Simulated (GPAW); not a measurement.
CsSnBr3 (Pm-3m), treated twice.

```cif
data_structure
_symmetry_space_group_name_H-M 'P 1'
_symmetry_Int_Tables_number 1
_cell_length_a 5.8390
_cell_length_b 5.8390
_cell_length_c 5.8390
_cell_angle_alpha 90.000
_cell_angle_beta 90.000
_cell_angle_gamma 90.000
_cell_volume 199.07
loop_
_atom_site_label
_atom_site_type_symbol
_atom_site_fract_x
_atom_site_fract_y
_atom_site_fract_z
_atom_site_occupancy
Cs1 Cs 0.00000 0.00000 0.00000 1
Sn2 Sn 0.50000 0.50000 0.50000 1
Br3 Br 0.50000 0.00000 0.50000 1
Br4 Br 0.50000 0.50000 0.00000 1
Br5 Br 0.00000 0.50000 0.50000 1
```

The cell and positions are those that the Materials Project relaxed with its own functionals (PBE, PBE+U or r2SCAN), kept fixed. Spin-orbit coupling is left out unless a run names it.

The first (GPAW, one-shot HSE06 on PBE, PAW, 4×4×4 mesh, static) moved the gap on the mesh from 0.48 eV to 0.91 eV.

Q: What gap does the second give (GPAW, one-shot Hartree-Fock on PBE, PAW, 4×4×4 mesh, static)?

4.66 eV, that is +3.75 eV from the first. Without screening, exchange opens the gap far too much.

The 4×4×4 mesh is coarse for this cell, which bears on the long-range parts of exchange and screening.

Measured cost of this study's runs, whether or not they are used above (GPAW, CsSnBr3, 5 atoms, k-mesh 4×4×4, cutoff 450 eV), all on 4 MPI ranks of Arm Neoverse V1, shared host:

| run | level | wall time |
| --- | --- | --- |
| SCF | PBE | 15 s |
| hybrid levels | HSE06 on PBE | 6.6 s |
| hybrid levels | Hartree-Fock on PBE | 7.5 s |

Each time is that of one step. Some steps read the files of earlier runs, which need not all be listed here.

[Paths, hosts, dates, memory and timing lines, banners, echoed tables and standing remarks are left out of the program output.]

[Logs are printed without paths, hosts, clocks, repeated set-up lines and the standing remarks that a program may print on its own settings, such as how far it seeks lower states.]

[Runs of the session that timed out or met a known fault of the program may be left out.]

[Hosts, paths, dates, database ids (printed as entryN), source tags and the programs' standing remarks are cut or masked in the printed files.]
